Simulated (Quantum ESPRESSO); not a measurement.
The O K edge of atom 5 in Al2O3 (Corundum, R-3c), with 2 Al at 1.85 Å and 2 Al at 1.97 Å (4-fold, site symmetry 2), was computed in 2 ways: full core hole (charged cell) and no core hole. Program and functional: Quantum ESPRESSO XSpectra, PBE, Lorentzian half width 0.3 eV up to 4 eV, rising linearly to 2.5 eV at 25 eV; cells of 10 atoms.

Each run is counted from its own lowest empty level or Fermi level and scaled to a mean of 1 over its first 20 eV. (XSpectra's own axis starts at xe0, in the gap; it has been shifted.)

| E (eV) | run 1 | run 2 |
| --- | --- | --- |
| -2.0 | 0.03 | 0.03 |
| -1.4 | 0.03 | 0.04 |
| -0.8 | 0.04 | 0.05 |
| -0.2 | 0.05 | 0.06 |
| 0.4 | 0.07 | 0.10 |
| 1.0 | 0.11 | 0.17 |
| 1.6 | 0.22 | 0.29 |
| 2.2 | 0.35 | 0.51 |
| 2.8 | 0.59 | 0.89 |
| 3.4 | 0.92 | 1.73 |
| 4.0 | 1.15 | 2.30 |
| 4.6 | 1.27 | 2.30 |
| 5.2 | 1.35 | 2.10 |
| 5.8 | 1.49 | 2.00 |
| 6.4 | 1.69 | 2.07 |
| 7.0 | 1.90 | 2.15 |
| 7.6 | 2.04 | 2.03 |
| 8.2 | 2.13 | 1.72 |
| 8.8 | 2.17 | 1.44 |
| 9.4 | 1.98 | 1.18 |
| 10.0 | 1.64 | 0.96 |
| 10.6 | 1.31 | 0.80 |
| 11.2 | 1.08 | 0.69 |
| 11.8 | 0.93 | 0.62 |
| 12.4 | 0.82 | 0.58 |
| 13.0 | 0.75 | 0.55 |
| 13.6 | 0.71 | 0.54 |
| 14.2 | 0.69 | 0.54 |
| 14.8 | 0.67 | 0.54 |
| 15.4 | 0.66 | 0.54 |
| 16.0 | 0.65 | 0.54 |
| 16.6 | 0.64 | 0.54 |
| 17.2 | 0.63 | 0.55 |
| 17.8 | 0.63 | 0.55 |
| 18.4 | 0.62 | 0.55 |
| 19.0 | 0.61 | 0.56 |
| 19.6 | 0.61 | 0.57 |
| 20.2 | 0.62 | 0.58 |
| 20.8 | 0.64 | 0.60 |
| 21.4 | 0.67 | 0.62 |
| 22.0 | 0.69 | 0.64 |
| 22.6 | 0.70 | 0.65 |
| 23.2 | 0.70 | 0.65 |
| 23.8 | 0.69 | 0.64 |
| 24.4 | 0.67 | 0.61 |
| 25.0 | 0.64 | 0.59 |
| 25.6 | 0.61 | 0.56 |
| 26.2 | 0.58 | 0.54 |
| 26.8 | 0.56 | 0.52 |
| 27.4 | 0.55 | 0.51 |
| 28.0 | 0.54 | 0.50 |
| 28.6 | 0.54 | 0.50 |
| 29.2 | 0.54 | 0.51 |
| 29.8 | 0.54 | 0.51 |
| 30.4 | 0.54 | 0.52 |
| 31.0 | 0.54 | 0.52 |
| 31.6 | 0.55 | 0.53 |

**Question.** Which run is which?

Run 1: no core hole (area from −2 to 6 eV 4.4, main maxima 8.7 eV (2.18) and 22.9 eV (0.70)). Run 2: full core hole (charged cell) (area from −2 to 6 eV 7.3, main maxima 4.2 eV (2.35), 7.0 eV (2.15) and 22.8 eV (0.66)). With each curve scaled to its own mean, the area from −2 to 6 eV with the hole is 7.3 against 4.4, and the centre of weight from −1 to 20 eV moves by -1.1 eV: the hole pulls the absorber's empty states down.

Measured cost of this study's runs, whether or not they are used above (PBE, Al2O3, 10 atoms, cutoff 50 Ry), on shared hosts:

| program | run | k-mesh | core hole | hardware | wall time |
| --- | --- | --- | --- | --- | --- |
| Quantum ESPRESSO's pw.x | SCF | 7×7×7 | – | 8 MPI ranks of Arm Neoverse V2 | 62 s |
| Quantum ESPRESSO's xspectra.x | a stored spectrum broadened anew | 6×6×6 | – | 1 thread of Arm Neoverse V2 | 7.9 s |
| Quantum ESPRESSO's pw.x | SCF | 5×5×5 | FCH | 8 MPI ranks of Arm Neoverse V2 | 29 s |
| Quantum ESPRESSO's xspectra.x | a stored spectrum broadened anew | 7×7×7 | FCH | 1 thread of Arm Neoverse V2 | 13 s |

Each time is that of one step. Some steps read the files of earlier runs, which need not all be listed here.

[Hosts, paths, dates, database ids (printed as entryN), source tags and the programs' standing remarks are cut or masked in the printed files.]

[Lists of maxima count a maximum above −3 eV only where it reaches 4 % of the highest in the window and stands out from its surroundings by 2 % of it (1.5 % where it reaches 55 %); shoulders and weaker maxima are passed over, and of the rest the first, up to two pre-edge ones and the few strongest are named.]

[This study's Quantum ESPRESSO runs used version 7.5.]
